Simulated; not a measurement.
# Collinear magnetic orders of GdSi2Ir2

A self-consistent run ends on one state, which hangs on the start. Several orders of GdSi2Ir2 are therefore started and their energies compared.

Method: PBE with U = 6 eV on Gd f; plane-wave spin-polarised DFT, collinear, PAW, self-consistent single point; PAW set soft_1.

In doubt: couplings from runs with rigid moments are approximate, which bears on exchange couplings and what follows from them.

## Step 1: Set-up

The structure is tetragonal, space group I4/mmm (No. 139). The conventional cell has a = 4.095 Å, b = 4.095 Å, c = 10.073 Å, α = 90.00°, β = 90.00°, γ = 90.00°. Nearest to Gd lie 10 Si at 3.15 to 3.81 Å and 8 Ir at 3.25 Å. Nearest to Si lie 4 Ir at 2.42 Å and 1 Si at 2.46 Å and 5 Gd at 3.15 to 3.81 Å. Nearest to Ir lie 4 Si at 2.42 Å and 4 Ir at 2.90 Å and 4 Gd at 3.25 Å. Farther neighbours are not listed.

## Step 2: Start 1: ferro +

A self-consistent run from these starting moments shows which magnetic state they lead to.

All moments start parallel, the simplest order.

Input file input.yaml:

```yaml
crystal:
  lattice:
    - [-2.047391, 2.047391, 5.036459]
    - [2.047391, -2.047391, 5.036459]
    - [2.047391, 2.047391, -5.036459]
  atoms:
    - { symbol: Gd, position: [0.0, 0.0, 0.0], spin: 7.0 }
    - { symbol: Si, position: [0.622078, 0.622078, 0.0] }
    - { symbol: Si, position: [0.377922, 0.377922, 0.0] }
    - { symbol: Ir, position: [0.25, 0.75, 0.5] }
    - { symbol: Ir, position: [0.75, 0.25, 0.5] }
magnetization:
  spin_polarized: true
kpoints:
  mp_grid: { grid: [10, 10, 10] }
hamiltonian:
  xc: pbe
  hubbard:
    sites: [{ species: Gd, l: f, u_eff: 6.0 }]
    projectors: ortho-atomic
  pseudopotentials: { kind: paw, paw: { folder: soft_1 } }
scf:
  occupations: { method: fermi_dirac, width: 0.05 }
  lower_state_search: "off"
checkpoint:
  write: ground.run
  compress: false
  write_wavefunctions: false
  write_every: 100000
```

The run is started by

```bash
$ dft run input.yaml --threads 4 --pin off --max-ram 8192MiB --backend cpu --events-out ev --progress --plain --runs-dir out
```

Numbers of over 12 decimals in the logs are rounded to 6 here.

What it wrote:

```text
basis.fft_grid_basis auto: the FFT boxes are laid along the combinations [[1, 0, 1], [0, 1, 1], [0, 0, 1]] of the cell's own vectors, 4.095, 4.095 and 5.809 Å long. The dense box has 30×30×40 points. Along the cell's own vectors, as sized, it would have 40×40×40, 1.78 times as many. Of the 16 symmetry operations that the crystal satisfies within crystal.symmetry.tolerance (time reversal apart; of a slab, those that k [...]
Engine: dft, aarch64-unknown-linux-gnu
Pseudopotentials: kind: paw
Pseudopotential: Gd, paw, valence charge 18, recommended cutoff 420 eV (normal), soft_1/Gd.paw
Pseudopotential: Si, paw, valence charge 4, recommended cutoff 420 eV (normal), soft_1/Si.paw
Pseudopotential: Ir, paw, valence charge 17, recommended cutoff 420 eV (normal), soft_1/Ir.paw
Functional definition: PBE
  parameter kappa = 0.804
  parameter beta = 0.066725
  exchange = pbe_x(kappa = kappa, mu = beta*pi^2/3)
  correlation = pbe_c(beta = beta)
Crystal: 5 atoms, lattice volume = 84.448 Å³
Basis set: ecut = 420 eV, 1677 PW (Γ), FFT grids on a1+a3, a2+a3, a3
Bands: 41, of which v1, the nominal top of the filled ones, is band 30 counted from 1 (29 counted from 0)
Symmetry: 16 space group operations
Space group: I4/mmm (ITA 139), of the structure as read, at distance tolerance 4.4e-5 Å
Magnetic group: BNS 139.531 (UNI 1191), of the structure as read, at distance tolerance 4.4e-5 Å
k-points: 102 of 1000
Non-local potential: Gd, projectors of the file, l = 0: 3, l = 1: 2, l = 2: 2, l = 3: 3
Non-local potential: Si, projectors of the file, l = 0: 2, l = 1: 2, l = 2: 1
Non-local potential: Ir, projectors of the file, l = 0: 3, l = 1: 2, l = 2: 2, l = 3: 1
PAW form: soft (Blöchl's): semilocal exchange-correlation on the pseudo side does not see the compensation charge
PAW one-centre angular grid: Gd, 590 points (default); XC on 64 Gauss nodes
PAW one-centre angular grid: Si, 110 points (default); XC on 64 Gauss nodes
PAW one-centre angular grid: Ir, 590 points (default); XC on 64 Gauss nodes
Initial density: superposition of atomic densities (chi_scale 0.1, normalization cell, long waves kept (reshape's long-wave potential 0.00 eV rms))
Starting moments: Σ|m| = 7 μB on 1 of 5 sites
Initial wavefunctions: pseudopotential atomic-orbital guess
Functional: x = pbe(κ = 0.804, μ = 0.219515), c = pbe(β = 0.066725)
SCF iter   1: F=—  HF=-34481.146648 eV  |F-HF|=—  |Δ(HF+E_count)|=         —  Δρ=1.83e-1 (↑1.49e-1 ↓1.83e-1)  dr2=5.68e0  dr2_m=2.04e1  M=7.479 μB ∫|m|=7.662 μB  β_m=1.00  ethr=3.10e-3  ⟨swp⟩=6.7  Hψ=33952  notcnv=0  defer=1
preconditioner: auto → Kerker (q_TF=auto, 2.577 Å⁻¹)  [metal: Δε(μ)=0.005 eV  Ē_g=9.943 eV  σ=0.050 eV  W_gap=0.03  n_scr=32 (ndim 8)  ℏωp=26.2 eV  f_vac=0.000  D(μ)=1.73/eV (n_scr^D=10)]
spin=Collinear: Kerker preconditioning applied to the charge; magnetization (m = ρ↑ − ρ↓) channel mixes plain (no charge-response kernel on spin).
SCF iter   2: F=—  HF=-34477.422719 eV  |F-HF|=—  |Δ(HF+E_count)|=    3.72e0  Δρ=2.97e-2 (↑2.01e-2 ↓2.97e-2)  dr2=1.58e0  dr2_m=1.02e-1  M=7.260 μB ∫|m|=7.416 μB  β_m=0.30  ethr=3.10e-3  ⟨swp⟩=2.2  Hψ=16213  notcnv=0  defer=577
SCF iter   3: F=—  HF=-34480.494403 eV  |F-HF|=—  |Δ(HF+E_count)|=    3.07e0  Δρ=1.39e-2 (↑9.84e-3 ↓1.39e-2)  dr2=1.40e-1  dr2_m=6.66e-2  M=7.247 μB ∫|m|=7.372 μB  β_m=0.30  ethr=2.63e-3  ⟨swp⟩=2.0  Hψ=13394  notcnv=0  defer=575
SCF iter   4: F=—  HF=-34481.860782 eV  |F-HF|=—  |Δ(HF+E_count)|=    1.37e0  Δρ=7.80e-3 (↑6.19e-3 ↓7.80e-3)  dr2=1.47e-2  dr2_m=3.57e-2  M=7.236 μB ∫|m|=7.351 μB  β_m=0.30  ethr=2.33e-4  ⟨swp⟩=3.1  Hψ=17269  notcnv=0  defer=517
SCF iter   5: F=—  HF=-34482.482440 eV  |F-HF|=—  |Δ(HF+E_count)|=   6.22e-1  Δρ=5.94e-3 (↑5.94e-3 ↓4.67e-3)  dr2=3.74e-3  dr2_m=2.04e-2  M=7.229 μB ∫|m|=7.334 μB  β_m=0.30  ethr=2.44e-5  ⟨swp⟩=2.3  Hψ=14060  notcnv=0  defer=517
SCF iter   6: F=—  HF=-34482.786501 eV  |F-HF|=—  |Δ(HF+E_count)|=   3.04e-1  Δρ=4.29e-3 (↑4.29e-3 ↓2.96e-3)  dr2=1.94e-3  dr2_m=9.84e-3  M=7.222 μB ∫|m|=7.321 μB  β_m=0.30  ethr=6.23e-6  ⟨swp⟩=2.0  Hψ=13540  notcnv=0  defer=514
Mixer restart at iter 6: flushing history
spin-set hold released at iteration 6 (site moments contracting): the magnetisation degrees of freedom join the quasi-Newton model from the next iteration; the mixer history was flushed
SCF iter   7: F=—  HF=-34482.937057 eV  |F-HF|=—  |Δ(HF+E_count)|=   1.51e-1  Δρ=2.95e-3 (↑2.95e-3 ↓1.88e-3)  dr2=1.33e-3  dr2_m=4.29e-3  M=7.217 μB ∫|m|=7.310 μB  β_m=0.65  ethr=3.24e-6  ⟨swp⟩=2.3  Hψ=13609  notcnv=0  defer=514
SCF iter   8: F=—  HF=-34483.086655 eV  |F-HF|=—  |Δ(HF+E_count)|=   1.50e-1  Δρ=5.40e-4 (↑5.40e-4 ↓3.72e-4)  dr2=1.97e-4  dr2_m=1.43e-4  M=7.203 μB ∫|m|=7.282 μB  β_m=0.75  ethr=2.22e-6  ⟨swp⟩=3.4  Hψ=15245  notcnv=0  defer=514
SCF iter   9: F=—  HF=-34483.086682 eV  |F-HF|=—  |Δ(HF+E_count)|=   2.77e-5  Δρ=1.57e-4 (↑1.11e-4 ↓1.57e-4)  dr2=5.09e-5  dr2_m=7.78e-6  M=7.203 μB ∫|m|=7.279 μB  β_m=0.86  ethr=3.28e-7  ⟨swp⟩=2.1  Hψ=13275  notcnv=0  defer=514
SCF iter  10: F=—  HF=-34483.086695 eV  |F-HF|=—  |Δ(HF+E_count)|=   1.29e-5  Δρ=1.22e-4 (↑1.22e-4 ↓4.97e-5)  dr2=2.78e-5  dr2_m=2.51e-6  M=7.202 μB ∫|m|=7.277 μB  β_m=0.73  ethr=8.48e-8  ⟨swp⟩=2.0  Hψ=13791  notcnv=0  defer=514
SCF iter  11: F=—  HF=-34483.086681 eV  |F-HF|=—  |Δ(HF+E_count)|=   1.40e-5  Δρ=2.84e-5 (↑2.84e-5 ↓2.61e-5)  dr2=4.81e-6  dr2_m=6.99e-8  M=7.201 μB ∫|m|=7.277 μB  β_m=0.87  ethr=4.63e-8  ⟨swp⟩=2.0  Hψ=12183  notcnv=0  defer=514
SCF iter  12: F=—  HF=-34483.086680 eV  |F-HF|=—  |Δ(HF+E_count)|=   1.44e-6  Δρ=6.54e-6 (↑5.63e-6 ↓6.54e-6)  dr2=2.08e-7  dr2_m=1.03e-9  M=7.201 μB ∫|m|=7.276 μB  β_m=0.92  ethr=8.02e-9  ⟨swp⟩=2.0  Hψ=12313  notcnv=0  defer=514
iter 13 met the thresholds in force, and the SCF goes on: an eigenvalue changes by 0.72 meV, over its tolerance of 0.50 meV (output.eigenvalues, Limitations)
SCF iter  13: F=-34483.086680 eV  HF=-34483.086680 eV  |F-HF|=4.74e-8  |Δ(HF+E_count)|=   5.40e-8  Δρ=2.84e-6 (↑2.84e-6 ↓2.24e-6)  dr2=5.80e-8  dr2_m=3.90e-10  M=7.201 μB ∫|m|=7.276 μB  β_m=0.88  ethr=1.67e-10  ⟨swp⟩=3.0  Hψ=18916  notcnv=0
SCF iter  14: F=-34483.086680 eV  HF=-34483.086680 eV  |F-HF|=1.76e-9  |Δ(HF+E_count)|=   6.95e-9  Δρ=6.97e-7 (↑6.35e-7 ↓6.97e-7)  dr2=2.55e-9  dr2_m=4.49e-11  M=7.201 μB ∫|m|=7.276 μB  ethr=9.67e-11  ⟨swp⟩=1.1  Hψ=20462  notcnv=0
SCF 1 converged in 14 iterations: F = -34483.086680 eV  dr2 = 2.55e-9
  greatest PAW one-centre occupation: 1.000 electrons in one spin orbital (limit 2), on the Ir atom at site 4 (counted from 0), in its partial waves of l = 0
SCF converged after 14 iterations
an eigenvalue changed by more than its tolerance at an iteration that met the thresholds in force, so the SCF went on 1 time: the last check found none over its tolerance
Magnetization: 7.2012 μB (33.6006 up, 26.3994 down)
Absolute magnetization: 7.2778 μB (∫|ρ↑−ρ↓|, with the PAW one-centre terms)
Spin contamination: 0.0202 ħ² per cell (⟨S²⟩ above its minimum at these occupations)
Per-site moments (μB) at R_I (Å): [(7.090910, 1.297621), (-0.00527076, 0.997889), (-0.00527076, 0.997889), (-0.00194263, 0.997889), (-0.00194263, 0.997889)]
Free energy (F): -34483.086680 eV
Harris-Foulkes:  -34483.086680 eV  (|F-HF|=1.76e-9)
Internal energy: -34483.073672 eV  (E = F + TS)
E sigma→0 (E₀):  -34483.080176 eV
Entropy (-TS):   -0.013008 eV (-2.602 meV/atom)
Fermi energy:    16.926010 eV
--- Per-component energies (eV) ---
  E_band       = -344.784483
  E_kinetic    = 1527.762559
  E_local      = -5612.481720  (includes V_loc(G=0)·N_el)
  E_nonlocal   = 869.005256
  E_hartree    = 2255.023283
  E_xc         = -794.899175
  E_vxc        = -833.006505  (∫ρ·V_xc dr)
  E_hubbard    = 0.124158  (on-site DFT+U / exact-exchange correction)
  E_vhub       = -20.834301  (the Hubbard potential's part of the band-sum identity)
  E_paw        = -26060.154837  (= ΣΔE_a)
  E_vpaw       = -785.277179  (= ΣTr[D̂ρ^β])
  E_aug_tail   = 0.000843  (compensation charges beyond the density's cutoff)
  E_ewald      = -6667.454039
  E_smearing   = -0.013008  (= −TS)
  E_closure    = 0.000000  (closes the sum)
  Σ components = -34483.086680   (vs F -34483.086680, Δ=0.00e0)
Occupation matrices written to <dir>
```

Wall time 14 s (4 threads of Arm Neoverse V2, shared host); peak memory 0.84 GiB; 53 s of CPU time.

Site moment by atom:

| atom | site moment (μB) |
| --- | --- |
| Gd1 | 7.09 |
| Si2 | -0.01 |
| Si3 | -0.01 |
| Ir4 | 0.00 |
| Ir5 | 0.00 |

The run ends ferromagnetic, with moments up to 7.09 μB.

## Step 3: Run 2 (antiferro q=(1/2,1/2,1/2) +−)

Wavevectors q are in fractions of the reciprocal vectors of the first cell as typed.

Now an order with opposed moments, at the same cutoff and smearing.

This order needs a doubled cell of 10 atoms.

input.yaml, the sections that differ from step 2:

```yaml
crystal:
  lattice:
    - [-4.094782, 4.094782, 10.072918]
    - [0.0, 0.0, 10.072918]
    - [0.0, 4.094782, 0.0]
  atoms:
    - { symbol: Gd, position: [0.0, 0.0, 0.0], spin: 7.0 }
    - { symbol: Gd, position: [0.5, 0.0, 0.0], spin: -7.0 }
    - { symbol: Si, position: [0.0, 0.622078, 0.0] }
    - { symbol: Si, position: [0.5, 0.622078, 0.0] }
    - { symbol: Si, position: [0.0, 0.377922, 0.0] }
    - { symbol: Si, position: [0.5, 0.377922, 0.0] }
    - { symbol: Ir, position: [0.5, 0.75, 0.5] }
    - { symbol: Ir, position: [0.0, 0.75, 0.5] }
    - { symbol: Ir, position: [0.0, 0.25, 0.5] }
    - { symbol: Ir, position: [0.5, 0.25, 0.5] }
kpoints:
  mp_grid: { grid: [5, 10, 10] }
# magnetization, hamiltonian, scf, checkpoint: as in step 2
```

What it wrote:

```text
[...]
Crystal: 10 atoms, lattice volume = 168.895 Å³
Basis set: ecut = 420 eV, 3297 PW (Γ), FFT grids on a1−a2−a3, a2, a3
Bands: 81, of which v1, the nominal top of the filled ones, is band 60 counted from 1 (59 counted from 0)
Symmetry: 16 space group operations
[...]
k-points: 63 of 500
[...]
Starting moments: Σ|m| = 14 μB on 2 of 10 sites
Starting magnetic order: antiferromagnet; a translation exchanges its spin sublattices: spin-degenerate at every k-point
[...]
SCF iter   1: F=—  HF=-68962.367698 eV  |F-HF|=—  |Δ(HF+E_count)|=         —  Δρ=1.67e-1 (↑1.67e-1 ↓1.67e-1)  dr2=1.14e1  dr2_m=4.07e1  M=0.000 μB ∫|m|=15.569 μB  β_m=1.00  ethr=3.10e-3  ⟨swp⟩=6.4  Hψ=20775  notcnv=0  defer=42
[...]
SCF iter  14: F=-68966.194624 eV  HF=-68966.194624 eV  |F-HF|=4.53e-9  |Δ(HF+E_count)|=   1.47e-8  Δρ=6.98e-7 (↑6.98e-7 ↓6.98e-7)  dr2=6.14e-9  dr2_m=1.01e-10  M=0.000 μB ∫|m|=14.825 μB  ethr=8.33e-11  ⟨swp⟩=2.1  Hψ=8903  notcnv=0
SCF 1 converged in 14 iterations: F = -68966.194624 eV  dr2 = 6.14e-9
[...]
SCF converged after 14 iterations
Magnetization: 0.0000 μB (60.0000 up, 60.0000 down)
Absolute magnetization: 14.8367 μB (∫|ρ↑−ρ↓|, with the PAW one-centre terms)
[...]
Per-site moments (μB) at R_I (Å): [(7.115191, 1.297621), (-7.115191, 1.297621), (0.00153219, 0.997889), (-0.00153219, 0.997889), (0.00153219, 0.997889), (-0.00153219, 0.997889), (-5.939756603336513e-16, 0.997889), (4.33596986262644e-16, 0.997889), (4.625508620357315e-17, 0.997889), (-1.7940818905591634e-16, 0.997889)]
Free energy (F): -68966.194624 eV
[...]
Internal energy: -68966.170697 eV  (E = F + TS)
E sigma→0 (E₀):  -68966.182661 eV
Entropy (-TS):   -0.023927 eV (-2.393 meV/atom)
Fermi energy:    16.915244 eV
[...]
Occupation matrices written to <dir>
```

Run time: 19 s. Hardware: 4 threads; peak memory 1.6 GiB.

Site moment by atom:

| atom | site moment (μB) |
| --- | --- |
| Gd1 | 7.12 |
| Gd2 | -7.12 |
| Si3 | 0.00 |
| Si4 | 0.00 |
| Si5 | 0.00 |
| Si6 | 0.00 |
| Ir7 | 0.00 |
| Ir8 | 0.00 |
| Ir9 | 0.00 |
| Ir10 | 0.00 |

The run ends antiferromagnetic, with moments up to 7.12 μB, 2.13 meV an atom below the first run in free energy.

## Step 4: Start 3: antiferro q=(0,0,1/2) +−

A self-consistent run from these starting moments shows which magnetic state they lead to.

The cell is doubled to 10 atoms to hold this order.

This run holds the same structure in another cell (a 11.619 → 5.809 Å, b 10.073 → 5.809 Å, c 4.095 → 11.619 Å, α 90.0 → 138.7°, β 69.4 → 138.7°, γ 29.9 → 59.8°).

input.yaml, the sections that differ from step 3:

```yaml
crystal:
  lattice:
    - [-2.047391, 2.047391, 5.036459]
    - [2.047391, -2.047391, 5.036459]
    - [4.094782, 4.094782, -10.072918]
  atoms:
    - { symbol: Gd, position: [0.0, 0.0, 0.0], spin: 7.0 }
    - { symbol: Gd, position: [0.0, 0.0, 0.5], spin: -7.0 }
    - { symbol: Si, position: [0.622078, 0.622078, 0.0] }
    - { symbol: Si, position: [0.622078, 0.622078, 0.5] }
    - { symbol: Si, position: [0.377922, 0.377922, 0.0] }
    - { symbol: Si, position: [0.377922, 0.377922, 0.5] }
    - { symbol: Ir, position: [0.25, 0.75, 0.25] }
    - { symbol: Ir, position: [0.25, 0.75, 0.75] }
    - { symbol: Ir, position: [0.75, 0.25, 0.25] }
    - { symbol: Ir, position: [0.75, 0.25, 0.75] }
kpoints:
  mp_grid: { grid: [10, 10, 5] }
# magnetization, hamiltonian, scf, checkpoint: as in step 3
```

What it wrote:

```text
[...]
Crystal: 10 atoms, lattice volume = 168.895 Å³
Basis set: ecut = 420 eV, 3347 PW (Γ), FFT grids on a1+a2+a3, a2, −a1+a2
Bands: 81, of which v1, the nominal top of the filled ones, is band 60 counted from 1 (59 counted from 0)
Symmetry: 8 space group operations
[...]
k-points: 93 of 500
[...]
Starting moments: Σ|m| = 14 μB on 2 of 10 sites
[...]
Free energy (F): -68966.189109 eV
[...]
Internal energy: -68966.165055 eV  (E = F + TS)
E sigma→0 (E₀):  -68966.177082 eV
Entropy (-TS):   -0.024054 eV (-2.405 meV/atom)
Fermi energy:    16.925914 eV
[...]
Occupation matrices written to <dir>
[key lines of the parts left out:]
SCF converged after 14 iterations
Magnetization: 0.0000 μB (60.0000 up, 60.0000 down)
```

It took 27 s on 4 threads; peak memory 2.1 GiB; 1.7 min of CPU time.

Site moment by atom:

| atom | site moment (μB) |
| --- | --- |
| Gd1 | 7.11 |
| Gd2 | -7.11 |
| Si3 | 0.00 |
| Si4 | 0.00 |
| Si5 | 0.00 |
| Si6 | 0.00 |
| Ir7 | 0.00 |
| Ir8 | 0.00 |
| Ir9 | 0.00 |
| Ir10 | 0.00 |

The run ends antiferromagnetic, with moments up to 7.11 μB, 1.57 meV an atom below the first run in free energy.

## Step 5: Order 4, typed as antiferro q=(0,1/2,0) +−

The cell is doubled to 10 atoms to hold this order.

This run holds the same structure in another cell (b 5.809 → 11.619 Å, c 11.619 → 5.809 Å).

input.yaml, the sections that differ from step 4:

```yaml
crystal:
  lattice:
    - [-2.047391, 2.047391, 5.036459]
    - [4.094782, -4.094782, 10.072918]
    - [2.047391, 2.047391, -5.036459]
  atoms:
    - { symbol: Gd, position: [0.0, 0.0, 0.0], spin: 7.0 }
    - { symbol: Gd, position: [0.0, 0.5, 0.0], spin: -7.0 }
    - { symbol: Si, position: [0.622078, 0.311039, 0.0] }
    - { symbol: Si, position: [0.622078, 0.811039, 0.0] }
    - { symbol: Si, position: [0.377922, 0.188961, 0.0] }
    - { symbol: Si, position: [0.377922, 0.688961, 0.0] }
    - { symbol: Ir, position: [0.25, 0.375, 0.5] }
    - { symbol: Ir, position: [0.25, 0.875, 0.5] }
    - { symbol: Ir, position: [0.75, 0.125, 0.5] }
    - { symbol: Ir, position: [0.75, 0.625, 0.5] }
kpoints:
  mp_grid: { grid: [10, 5, 10] }
# magnetization, hamiltonian, scf, checkpoint: as in step 4
```

What it wrote:

```text
[...]
Crystal: 10 atoms, lattice volume = 168.895 Å³
Basis set: ecut = 420 eV, 3335 PW (Γ), FFT grids on a1+a3, a2+2a3, a3
Bands: 81, of which v1, the nominal top of the filled ones, is band 60 counted from 1 (59 counted from 0)
Symmetry: 4 space group operations
[...]
k-points: 141 of 500
[...]
Starting moments: Σ|m| = 14 μB on 2 of 10 sites
[...]
Free energy (F): -68966.169820 eV
[...]
Internal energy: -68966.136693 eV  (E = F + TS)
E sigma→0 (E₀):  -68966.153256 eV
Entropy (-TS):   -0.033127 eV (-3.313 meV/atom)
Fermi energy:    16.920399 eV
[...]
Occupation matrices written to <dir>
[key lines of the parts left out:]
SCF converged after 14 iterations
Magnetization: 0.0000 μB (60.0000 up, 60.0000 down)
```

Elapsed: 43 s, on 4 threads; peak memory 2.8 GiB.

The run ends antiferromagnetic, with moments up to 7.08 μB, 0.354 meV an atom above the first run in free energy.

## Step 6: Energies of the orders

Lowest of the starts tried; no proof of the ground state. Ranking, by row:

| typed order | final state | order kept | energy over the lowest (meV an atom) | energy (meV a magnetic atom) | largest moment (μB) | net moment (μB a cell) | atoms |
| --- | --- | --- | --- | --- | --- | --- | --- |
| antiferro q=(1/2,1/2,1/2) +- | antiferromagnetic | yes | 0 | 0 | 7.115 | 0 | 10 |
| antiferro q=(0,0,1/2) +- | antiferromagnetic | yes | 0.552 | 2.758 | 7.112 | 0 | 10 |
| ferro + | ferromagnetic | yes | 2.126 | 10.63 | 7.091 | 7.201 | 5 |
| antiferro q=(0,1/2,0) +- | antiferromagnetic | yes | 2.48 | 12.4 | 7.083 | 0 | 10 |

## Step 7: Do the couplings give these energies?

Couplings from a run on the lowest state (rigid moments), the nearest shells, then any above a tenth of the largest J:

| pair | distance (Å) | mean J (meV) | range within the shell (meV) |
| --- | --- | --- | --- |
| Gd–Gd | 4.09 | -0.292 | 0 |
| Gd–Gd | 5.79 | 0.562 | 0 |
| Gd–Gd | 5.81 | -0.445 | 0 |
| Gd–Gd | 8.19 | 0.200 | 0 |
| Gd–Gd | 8.20 | -0.0325 | 0 |
| Gd–Gd | 9.16 | 0.00337 | 0 |
| Gd–Gd | 10.04 | 0.0230 | 0 |
| Gd–Gd | 10.07 | 0.0758 | 0 |

With E = −Σ J e·e over ordered pairs, summed pair by pair out to 11.59 Å, the orders cost (meV a magnetic atom):

| typed order | self-consistent | from the couplings |
| --- | --- | --- |
| antiferro q=(1/2,1/2,1/2) +- | 0.0 | 0.0 |
| antiferro q=(0,0,1/2) +- | 2.8 | 1.6 |
| ferro + | 10.6 | 7.5 |
| antiferro q=(0,1/2,0) +- | 12.4 | 7.5 |

## Step 8: Summary of results

* lowest state found: antiferromagnetic (typed antiferro q=(1/2,1/2,1/2) +−)
* largest site moment in that state: 7.12 μB
* net moment a cell in that state: 0 μB
* next state: antiferromagnetic, 2.76 meV a magnetic atom higher

What this shows: Of the runs that finished, the antiferromagnetic state from the start «antiferro q=(1/2,1/2,1/2) +−» lies lowest, with moments up to 7.12 μB, 2.8 meV a magnetic atom below the next, another antiferromagnetic state. The moments on Gd change by no more than 1 % between the orders, so they keep their size. The couplings rank the orders otherwise than the self-consistent runs; why was not tested.

**Limits.** Only free energies at a smearing of 0.05 eV are compared; with states at the Fermi level the differences shift at zero width. Only 4 distinct end states were reached, which is no proof of the ground state: further patterns and wavevectors are not in the ranking. The cell is a computed entry of a database, at its computed volume; whether it is the phase that this substance takes at low temperature was not checked, so the results belong to this structure alone. The program's own search for lower states was off in the run that this rests on. The 4f shell is half filled, so it carries no orbital moment to first order.

[Logs and program files are shortened in this print: banners, set-up blocks, solver, clock and traceback lines can be left out without a mark of their own.]

[Logs are printed without paths, hosts, clocks, repeated set-up lines and the standing remarks that a program may print on its own settings, such as how far it seeks lower states.]

[Hosts, paths, dates, database ids (printed as entryN), source tags and the programs' standing remarks are cut or masked in the printed files.]

[Where a cell is said to come from a database of computed structures, the database is the Materials Project.]
